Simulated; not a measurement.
# Angle-resolved view of trilayer GaS, part 2 of 4

Wanted: the bands by layer, the work function or ionisation potential, and valence spectra of trilayer GaS.

DFT, PBEsol, plane-wave PAW, default files, scalar-relativistic.

So far, gap on the k-mesh (eV): step 2 (relaxation) 1.59.

## (3) Bands by layer (continued)

A(k,E), total over k along the path and E. Zero: valence-band maximum.

Ten even steps from '_' (0.1 eV⁻¹) to '@' (14.8 eV⁻¹), each cell a mean:
```
--::............____--++**++==----::--++==::..__..--==..::::
..::::......::::------..____::::________::==++++++==--::....
::....::------------::______..::______________________....::
....::::::--==------..::::::::::++==::______________::::::..
__....--::__________::......::..__::----::::......----....__
::::..________________..::..________..::----======::....::::
__________________________________________......____________
____________________________________________________________
____________________________________________________________
________________..................__________________________
__________::--::::................::--::____________________
______::::..________::**@@##--..______..::..________________
------..________--**##%%++##%%**++--..____..::--::::--------
----::::....::**++====______::==::==******++++++==----------
--::......--++------__________::--....::==++++****--....::--
__....::++++::::::__..........__::::....____....::====::..__
____--**==::::::................::::::....::::::::----::..__
--====::__....::::..__......__....::::::..__________..------
--::________--______________________::..________________::--
________..::__________________________::____________________
....::--..____....______________________::..______________..
::::..__::----::::::::::::::::::::::::--....----------::::::
```
Columns: k along the path (Å⁻¹) from 0 to 2.76; rows upwards: E (eV) from -6.90 to 4.9.

A(k,E), top over k along the path and E. Zero: valence-band maximum.

Ten even steps from '0' (0.01 eV⁻¹) to '9' (3.00 eV⁻¹), each cell a mean:
```
221111110024543222343100123122
111111122221002200002444432111
211122233310001100000000000011
111222322212222243100000001111
001210000021111101332111133100
121000000001210000013333320121
000000000000000000000000000000
000000000000000000000000000000
000000000000000000000000000000
000000000010001100000000000000
000001221111111112210000000000
000220000026983100012100000000
223100002555246553100122222322
432111153330002312555444322334
211113523300000131123444531122
001244231000000012110011123100
002431111111111111111111123200
343100021000000002110000000233
210000200000000000200000000012
000012000000000000020000000000
112210000000000000002100000011
110012212222222221221122322211
```
Columns: k along the path (Å⁻¹) from 0 to 2.76; rows upwards: E (eV) from -6.90 to 4.9.

A(k,E), middle over k along the path and E. Zero: valence-band maximum.

Values in eV⁻¹, 12 rows by 16 columns, each cell a mean:
```
1.00 0.71 0.48 0.73 0.84 1.20 1.45 1.48 1.03 0.60 1.08 1.19 0.91 1.25 1.06 0.96
0.61 0.73 1.01 1.24 1.42 0.90 0.34 0.58 0.84 0.42 0.07 0.18 0.38 0.23 0.40 0.61
0.38 0.65 0.63 0.23 0.11 0.62 0.86 0.79 0.64 1.06 1.14 0.84 0.58 1.02 0.80 0.39
0.35 0.10 0.02 0.02 0.02 0.03 0.23 0.11 0.02 0.04 0.29 0.61 0.86 0.28 0.11 0.35
0.01 0.01 0.01 0.02 0.04 0.14 0.17 0.17 0.09 0.02 0.02 0.02 0.02 0.02 0.01 0.01
0.02 0.02 0.17 0.54 0.54 0.44 0.30 0.36 0.49 0.56 0.31 0.03 0.02 0.02 0.02 0.02
0.62 0.64 0.46 0.09 0.37 1.41 2.56 2.14 1.02 0.34 0.36 0.60 0.43 0.47 0.57 0.62
0.75 0.54 0.47 1.10 1.51 1.03 0.13 0.41 1.13 1.27 1.50 1.64 1.72 1.04 0.76 0.75
0.35 0.72 1.33 0.89 0.73 0.30 0.24 0.27 0.48 0.58 0.39 0.44 0.61 1.15 0.80 0.33
1.02 1.14 0.60 0.66 0.63 0.25 0.26 0.24 0.39 0.75 0.51 0.33 0.31 0.44 0.96 1.02
0.35 0.07 0.46 0.44 0.03 0.02 0.02 0.02 0.02 0.16 0.53 0.05 0.02 0.02 0.05 0.34
0.66 0.74 0.74 0.68 0.69 0.65 0.56 0.59 0.69 0.67 0.71 0.63 0.69 0.66 0.69 0.69
```
Columns: k along the path (Å⁻¹) from 0 to 2.76; rows upwards: E (eV) from -6.90 to 4.9.

Peaks of A(k,E) at the labelled points: for each region the eleven nearest the zero at most, each over 6 % of that point's highest, and the highest may be left out; weight and spread sum the levels within three half widths or 0.3 eV, so near peaks share levels. Peaks of the spectral function, the first 40 of 99 rows:

| point | weight on | E (eV) | A (1/eV) | weight near the peak | rms spread of levels (eV) |
| --- | --- | --- | --- | --- | --- |
| K | total | -3 | 13.51 | 3 | 0.05 |
| K | total | -2.92 | 9.073 | 3 | 0.05 |
| K | total | -2.46 | 8.178 | 3 | 0.102 |
| K | total | -2.38 | 8.647 | 3 | 0.102 |
| K | total | -2.22 | 7.605 | 4 | 0.203 |
| K | total | -1.94 | 8.02 | 4 | 0.179 |
| K | total | -1.8 | 11.61 | 3 | 0.071 |
| K | total | 1.78 | 6.73 | 2 | 0.121 |
| K | total | 2.02 | 6.89 | 3 | 0.202 |
| K | total | 2.28 | 6.659 | 2 | 0.126 |
| K | total | 3.36 | 13.08 | 3 | 0.041 |
| K | top | -2.98 | 1.338 | 0.372 | 0.048 |
| K | top | -2.9 | 1.623 | 0.372 | 0.048 |
| K | top | -2.38 | 2.341 | 0.676 | 0.087 |
| K | top | -2.22 | 2.094 | 0.912 | 0.185 |
| K | top | -1.94 | 1.755 | 0.743 | 0.18 |
| K | top | -1.82 | 1.526 | 0.456 | 0.067 |
| K | top | 1.78 | 0.666 | 0.33 | 0.109 |
| K | top | 2.02 | 1.58 | 0.49 | 0.174 |
| K | top | 2.28 | 1.079 | 0.398 | 0.123 |
| K | top | 3.34 | 1.844 | 0.495 | 0.049 |
| K | top | 3.42 | 1.962 | 0.495 | 0.049 |
| K | middle | -4.6 | 2.184 | 0.901 | 0.178 |
| K | middle | -4.4 | 2.162 | 0.651 | 0.103 |
| K | middle | -3.02 | 3.337 | 0.546 | 0.017 |
| K | middle | -2.48 | 2.193 | 0.475 | 0.054 |
| K | middle | -2.38 | 1.486 | 0.475 | 0.054 |
| K | middle | -1.78 | 3.797 | 0.693 | 0.04 |
| K | middle | 1.78 | 2.396 | 0.38 | 0.036 |
| K | middle | 2.28 | 2.103 | 0.336 | 0.039 |
| K | middle | 3.36 | 3.692 | 0.611 | 0.015 |
| K | middle | 4.46 | 5.028 | 1.062 | 0.074 |
| K | middle | 4.62 | 2.028 | 1.062 | 0.074 |
| Γ | total | -1.58 | 25.95 | 12 | 0.091 |
| Γ | total | -1.4 | 34.87 | 13 | 0.118 |
| Γ | total | -1.18 | 9.16 | 9 | 0.084 |
| Γ | total | -0.62 | 6.616 | 1 | 0 |
| Γ | total | 0 | 6.534 | 1 | 0 |
| Γ | total | 1.8 | 6.541 | 2 | 0.145 |
| Γ | total | 2.08 | 6.889 | 3 | 0.221 |

The DOS has structure finer than the step of the table below, so its rows give means over 1 eV, whole bins alone (the curve runs from -16.9 to 4.67 eV). Peaks (eV: height): total -14.6: 120; S 3p -6.5: 4.23, -4.2: 5.64, -2.4: 9.87, -0.8: 3.31; Ga 4p -6.5: 2.19, -4.1: 2.61, -2.9: 2.22, 2.4: 3.55; S 3s -15.0: 4.14, -12.2: 7.34, -6.5: 1.08; Ga 4s -7.3: 3.46, -6.5: 4.07, -4.4: 0.788, 3.2: 3.42.

DOS against E, zero at the valence-band maximum; means over each step; values in states/eV/cell:

| E (eV) | total | S 3p | Ga 4p | S 3s | Ga 4s | Ga 3d |
| --- | --- | --- | --- | --- | --- | --- |
| -16 | 0 | 0 | 0 | 0 | 0 | 0 |
| -15 | 49.9 | 0.208 | 0.317 | 1.27 | 0.124 | 48.0 |
| -14 | 11.6 | 0.0506 | 0.217 | 0.763 | 0.312 | 10.2 |
| -13 | 5.23 | 0.102 | 0.969 | 2.87 | 0.528 | 0.745 |
| -12 | 5.29 | 0.0419 | 0.913 | 3.43 | 0.173 | 0.724 |
| -11 | 0 | 0 | 0 | 0 | 0 | 0 |
| -10 | 0 | 0 | 0 | 0 | 0 | 0 |
| -9 | 0 | 0 | 0 | 0 | 0 | 0 |
| -8 | 0.469 | 0.184 | 0.0269 | 0.00749 | 0.245 | 0.00206 |
| -7 | 5.88 | 2.09 | 0.718 | 0.431 | 2.56 | 0.0304 |
| -6 | 3.38 | 1.51 | 0.511 | 0.258 | 1.05 | 0.0179 |
| -5 | 1.97 | 1.11 | 0.363 | 0.142 | 0.317 | 0.0134 |
| -4 | 7.55 | 4.73 | 1.97 | 0.269 | 0.483 | 0.0440 |
| -3 | 9.51 | 7.12 | 1.86 | 0.167 | 0.219 | 0.0668 |
| -2 | 9.00 | 6.69 | 1.73 | 0.145 | 0.296 | 0.0612 |
| -1 | 3.59 | 2.25 | 0.903 | 0.0392 | 0.308 | 0.0171 |
| 0 | 0.674 | 0.483 | 0.119 | 0.00709 | 0.0480 | 0.00353 |
| 1 | 0.0208 | 0.00442 | 0.0106 | 0.00279 | 0.00133 | 0 |
| 2 | 4.23 | 1.21 | 1.72 | 0.309 | 0.597 | 0.0174 |
| 3 | 7.24 | 2.19 | 1.66 | 0.397 | 2.42 | 0.0125 |
| 4 | 5.14 | 0.819 | 2.60 | 0.299 | 0.434 | 0.00791 |

Simulated valence spectra by photon energy, shown to 13 eV, since a deeper line would dwarf them at some energies; the 100 % can be that line's tail at the edge; this run's widths, added to any smearing of the DOS itself: Gaussian 0.35 eV, Lorentzian 0.2 eV plus 0.03 an eV of depth. Table of intensity by binding energy, zero at the valence-band maximum; values in % of the maximum within 13 eV:

| binding energy (eV) | 21.2 eV | 60 eV | 600 eV | 1486.7 eV | 5414.7 eV |
| --- | --- | --- | --- | --- | --- |
| -1.0 | 1.28 | 1.63 | 1.28 | 1.20 | 0.816 |
| -0.5 | 2.21 | 2.29 | 1.70 | 1.68 | 1.21 |
| 0.0 | 7.69 | 5.75 | 3.87 | 4.24 | 3.45 |
| 0.5 | 21.0 | 15.4 | 8.98 | 10.3 | 8.99 |
| 1.0 | 31.3 | 22.1 | 13.2 | 15.8 | 14.7 |
| 1.5 | 46.6 | 32.7 | 19.2 | 22.6 | 19.8 |
| 2.0 | 77.6 | 53.3 | 30.4 | 33.8 | 25.4 |
| 2.5 | 99.8 | 71.0 | 38.1 | 41.2 | 28.5 |
| 3.0 | 86.8 | 61.6 | 33.9 | 37.4 | 27.3 |
| 3.5 | 63.3 | 44.6 | 26.2 | 30.3 | 24.9 |
| 4.0 | 57.5 | 40.5 | 25.3 | 31.0 | 28.9 |
| 4.5 | 39.2 | 28.1 | 18.9 | 23.7 | 23.9 |
| 5.0 | 17.3 | 15.0 | 10.6 | 13.6 | 15.6 |
| 5.5 | 13.1 | 13.3 | 9.64 | 12.9 | 16.6 |
| 6.0 | 18.4 | 18.6 | 13.7 | 19.8 | 28.3 |
| 6.5 | 30.7 | 31.4 | 24.0 | 38.5 | 60.7 |
| 7.0 | 20.8 | 23.6 | 19.1 | 30.8 | 50.7 |
| 7.5 | 14.0 | 16.9 | 14.2 | 21.7 | 35.7 |
| 8.0 | 4.01 | 7.97 | 7.24 | 8.40 | 10.4 |
| 8.5 | 1.70 | 6.62 | 6.34 | 5.99 | 5.11 |
| 9.0 | 1.05 | 7.04 | 6.91 | 6.03 | 4.16 |
| 9.5 | 0.751 | 8.14 | 8.09 | 6.85 | 4.24 |
| 10.0 | 0.575 | 9.92 | 9.92 | 8.35 | 5.01 |
| 10.5 | 0.460 | 12.7 | 12.8 | 10.9 | 6.73 |
| 11.0 | 0.379 | 17.8 | 17.7 | 15.8 | 10.7 |
| 11.5 | - | 29.9 | 29.3 | 29.0 | 23.9 |
| 12.0 | - | 66.3 | 63.6 | 72.3 | 72.4 |
| 12.5 | - | 91.1 | 89.4 | 99.8 | 98.2 |

Maxima picked by a test of local sharpness, so broad peaks and shoulders can be missing; peaks within 0.45 eV of a curve's cut are left out. Valence peaks, by row:

| photon energy (eV) | binding energy (eV) | height (% of the maximum within 13 eV) | main shell | its share (%) |
| --- | --- | --- | --- | --- |
| 21.2 | 6.501 | 30.89 | S 3p | 87.15 |
| 21.2 | 2.501 | 100 | S 3p | 93.65 |
| 60 | 14.7 | 1234 | Ga 3d | 99.16 |
| 60 | 6.551 | 31.73 | S 3p | 57.11 |
| 60 | 2.551 | 71.39 | S 3p | 91.17 |
| 600 | 14.7 | 1275 | Ga 3d | 99.32 |
| 600 | 6.551 | 24.45 | S 3p | 35.48 |
| 600 | 2.501 | 38.12 | S 3p | 78.96 |
| 1487 | 14.7 | 905.7 | Ga 3d | 98.12 |
| 1487 | 12.5 | 100 | S 3s | 50.39 |
| 1487 | 6.601 | 39.41 | Ga 4s | 45.37 |
| 1487 | 4.051 | 31.03 | S 3p | 51.29 |
| 1487 | 2.451 | 41.23 | S 3p | 70.79 |
| 5415 | 14.7 | 259.4 | Ga 3d | 90.04 |
| 5415 | 12.4 | 100 | S 3s | 78.9 |
| 5415 | 6.601 | 62.76 | Ga 4s | 69.22 |
| 5415 | 4.101 | 29.18 | Ga 4s | 33.26 |

The planar mean, electrostatic potential oscillates, so the rows of the table below give means over windows of 3.73 Å about each position, cut where the curve ends. Its maxima inside the range that stand out by 2 % of the span (Å: eV): 10.1: 2.27, 13.8: 4.79, 17.6: 2.25, 21.4: 4.79, 25.0: 2.27. Its minima: 8.2: -8.43, 12.0: -8.50, 15.7: -8.53, 19.5: -8.53, 23.1: -8.50, 26.9: -8.43.

From the valence-band maximum. Table of planar mean, electrostatic potential by z; means over each step:

| z (Å) | planar mean, electrostatic potential (eV) |
| --- | --- |
| 1.86 | 5.65 |
| 5.59 | 4.53 |
| 9.32 | -3.42 |
| 13.05 | -1.60 |
| 16.78 | -3.46 |
| 20.51 | -1.61 |
| 24.24 | -3.43 |
| 27.97 | -0.653 |
| 31.70 | 5.65 |

The intensity has structure finer than the step of the table below, so its rows give means over 1 eV, whole bins alone (the curve runs from -16.9 to 1.47 eV). Peaks (eV: height): S K-beta -2.5: 100.0; S K-beta, E along x -6.5: 35.8, -2.7: 90.2; S K-beta, E along y -6.5: 35.8, -2.7: 90.2; S K-beta, E along z -2.4: 126; S L2,3 -14.9: 31.7, -12.3: 100.0, -6.5: 14.7.

Shapes are the site's partial DOS without matrix elements, which overweights lines from ligand s bands. Table of intensity by emission energy less the core level's binding energy, zero at the valence-band maximum; means over each step; 7 of 10 lines; values in % of the unpolarised maximum:

| emission energy less the core level's binding energy (eV) | S K-beta | S K-beta, E along x | S K-beta, E along y | S K-beta, E along z | S L2,3 | Ga K-beta valence | Ga K-beta valence, E along x |
| --- | --- | --- | --- | --- | --- | --- | --- |
| -16 | 0.710 | 0.667 | 0.667 | 0.794 | 4.31 | 10.1 | 10.8 |
| -15 | 1.91 | 1.85 | 1.85 | 2.04 | 23.5 | 17.9 | 19.1 |
| -14 | 1.71 | 1.80 | 1.80 | 1.52 | 24.4 | 27.6 | 29.3 |
| -13 | 1.65 | 1.80 | 1.80 | 1.34 | 63.4 | 39.8 | 45.0 |
| -12 | 1.33 | 1.44 | 1.44 | 1.11 | 64.6 | 36.0 | 42.9 |
| -11 | 1.12 | 1.23 | 1.23 | 0.906 | 6.72 | 20.2 | 23.1 |
| -10 | 1.50 | 1.71 | 1.71 | 1.10 | 2.05 | 13.4 | 13.6 |
| -9 | 2.64 | 3.17 | 3.17 | 1.60 | 1.15 | 13.7 | 11.9 |
| -8 | 8.35 | 11.0 | 11.0 | 3.12 | 1.44 | 20.8 | 15.3 |
| -7 | 23.1 | 29.7 | 29.7 | 10.0 | 8.95 | 36.2 | 22.5 |
| -6 | 23.4 | 29.4 | 29.4 | 11.2 | 6.69 | 44.8 | 31.1 |
| -5 | 27.8 | 30.3 | 30.3 | 22.8 | 3.97 | 58.9 | 53.1 |
| -4 | 59.3 | 56.8 | 56.8 | 64.2 | 5.99 | 88.4 | 85.9 |
| -3 | 88.1 | 82.5 | 82.5 | 99.4 | 4.30 | 99.1 | 98.1 |
| -2 | 80.2 | 71.5 | 71.5 | 97.6 | 3.44 | 89.0 | 73.8 |
| -1 | 37.3 | 24.5 | 24.5 | 63.0 | 1.13 | 61.3 | 36.8 |
| 0 | 13.5 | 6.30 | 6.30 | 28.0 | 0.326 | 31.3 | 17.3 |

Sums over each group's atoms; left-over states aren't shared out by site. Site centres, by row:

| group | element | shell | occupied states | centre of occupied part (eV) | centre up to the window's top (eV) |
| --- | --- | --- | --- | --- | --- |
| layer 1 | S | 3s | 1.634 | -11.8 | -10.22 |
| layer 1 | S | 3p | 4.434 | -3.417 | -2.45 |
| layer 2 | Ga | 4s | 1.11 | -6.97 | -3.423 |
| layer 2 | Ga | 4p | 1.752 | -5.57 | -1.877 |
| layer 2 | Ga | 3d | 9.987 | -14.58 | -14.56 |
| layer 3 | Ga | 4s | 1.113 | -6.982 | -3.478 |
| layer 3 | Ga | 4p | 1.781 | -5.582 | -1.936 |
| layer 3 | Ga | 3d | 9.986 | -14.6 | -14.59 |
| middle | Ga | 4s | 2.219 | -7.004 | -3.471 |
| middle | Ga | 4p | 3.556 | -5.604 | -1.934 |
| middle | Ga | 3d | 19.97 | -14.6 | -14.59 |
| other layers | S | 3s | 8.168 | -11.82 | -10.25 |
| other layers | S | 3p | 22.13 | -3.495 | -2.522 |
| other layers | Ga | 4s | 2.224 | -6.976 | -3.45 |
| other layers | Ga | 4p | 3.534 | -5.576 | -1.907 |
| other layers | Ga | 3d | 19.97 | -14.59 | -14.58 |

Window up to 4.7 eV. Shell moments, by row:

| element | shell | occupied states an atom | centre of occupied part (eV) | rms width of occupied part (eV) | centre up to the window's top (eV) | rms width up to the window's top (eV) |
| --- | --- | --- | --- | --- | --- | --- |
| S | 3s | 1.634 | -11.82 | 3.099 | -10.25 | 5.466 |
| S | 3p | 4.427 | -3.482 | 2.148 | -2.51 | 3.083 |
| Ga | 4s | 1.111 | -6.985 | 3.401 | -3.457 | 5.543 |
| Ga | 4p | 1.771 | -5.585 | 4.326 | -1.916 | 5.602 |
| Ga | 3d | 9.986 | -14.59 | 0.8275 | -14.58 | 0.9461 |

The spectra weight each projected shell by its atomic cross section (Dirac–Hartree–Slater) and angular factor, for unpolarised light with the analyser at 54.7° from the beam. Broadening, on top of any smearing of the DOS itself: a Gaussian of 0.35 eV and a Lorentzian of 0.2 eV plus 0.03 times the binding energy (full widths), Fermi edge at 300 K. Each atom is damped by exp[−depth/(λ cos θ)], θ = 30° from the normal, λ from the universal curve. Curves are cut 10 eV under the photon energy, above any shell that the free atom's threshold puts out of reach, or at the lower edge of the window: 11.2 eV at 21.2 eV, 17 eV at 60 eV, 17 eV at 600 eV, 17 eV at 1486.7 eV and 17 eV at 5414.7 eV. Dipole terms alone, which is rough above 3 keV; no background, satellites or final-state effects.

How the area divides among the shells (%):

| shell | 21.2 eV | 60 eV | 600 eV | 1486.7 eV | 5414.7 eV |
| --- | --- | --- | --- | --- | --- |
| S 3s | 0.0 | 4.0 | 3.4 | 8.7 | 27.7 |
| S 3p | 90.8 | 10.2 | 5.0 | 6.2 | 6.1 |
| Ga 4s | 0.2 | 0.8 | 1.1 | 3.5 | 17.8 |
| Ga 4p | 9.1 | 0.3 | 0.8 | 2.0 | 4.6 |
| Ga 3d | 0.0 | 84.7 | 89.7 | 79.6 | 43.8 |

Regions along c: top from 25.1 to 31.3 Å, middle from 15.3 to 19.9 Å.

States with weight above 0.08 nearest the zero at K of the zone, within the window kept, -7.2 to 5.0 eV (levels that the program groups as degenerate share a row):

| E (eV) | weight, total | weight, top | weight, middle |
| --- | --- | --- | --- |
| -2.90 | 1.00 | 0.21 | 0.01 |
| -2.48 | 1.00 | 0.07 | 0.31 |
| -2.38 | 1.00 | 0.32 | 0.16 |
| -2.23 | 1.00 | 0.29 | 0.01 |
| -1.94 | 1.00 | 0.24 | 0.04 |
| -1.81 | 1.00 | 0.18 | 0.13 |
| -1.77 | 1.00 | 0.04 | 0.52 |
| 1.78 | 1.00 | 0.09 | 0.37 |
| 2.02 | 1.00 | 0.24 | 0.01 |
| 2.27 | 1.00 | 0.16 | 0.33 |

States with weight above 0.08 nearest the zero at Γ of the zone, within the window kept, -7.2 to 5.0 eV (levels that the program groups as degenerate share a row):

| E (eV) | weight, total | weight, top | weight, middle |
| --- | --- | --- | --- |
| -1.62 | 2.00 | 0.03 | 0.75 |
| -1.57 | 2.00 | 0.09 | 0.33 |
| -1.48 | 2.00 | 0.41 | 0.38 |
| -1.44 | 2.00 | 0.65 | 0.41 |
| -1.39 | 2.00 | 0.56 | 0.11 |
| -1.37 | 2.00 | 0.26 | 0.47 |
| -1.18 | 1.00 | 0.14 | 0.28 |
| -0.61 | 1.00 | 0.24 | 0.04 |
| 0.00 | 1.00 | 0.14 | 0.29 |
| 1.79 | 1.00 | 0.17 | 0.30 |

States with weight above 0.08 nearest the zero at M of the zone, within the window kept, -7.2 to 5.0 eV (levels that the program groups as degenerate share a row):

| E (eV) | weight, total | weight, top | weight, middle |
| --- | --- | --- | --- |
| -2.30 | 1.00 | 0.08 | 0.20 |
| -2.12 | 1.00 | 0.17 | 0.30 |
| -1.85 | 1.00 | 0.27 | 0.03 |
| -1.61 | 1.00 | 0.13 | 0.32 |
| 1.58 | 1.00 | 0.11 | 0.43 |
| 1.74 | 1.00 | 0.12 | 0.12 |
| 1.89 | 1.00 | 0.24 | 0.21 |
| 1.97 | 1.00 | 0.10 | 0.31 |
| 2.16 | 1.00 | 0.30 | 0.07 |
| 2.40 | 1.00 | 0.14 | 0.33 |

The largest force component on a free atom is 0.065 eV/Å. The relaxation held a dispersion term that this run leaves out, so the two needn't agree; the term doesn't enter the levels.

The run (SCF, states at listed k-points and DOS, PBEsol, GaS, 12 atoms, k-mesh 12×12×1, cutoff 420 eV) took 60 s on 4 threads of Arm Neoverse V1, shared host.

[end of part 2 of 4]

[Logs are printed without paths, hosts, clocks, repeated set-up lines and the standing remarks that a program may print on its own settings, such as how far it seeks lower states.]

[Hosts, paths, dates, database ids (printed as entryN), source tags and the programs' standing remarks are cut or masked in the printed files.]

[Maps of the electrostatic potential energy from the program leave out the sawtooth potential of an applied field or a dipole correction, so their vacuum need not be flat; work functions include it.]
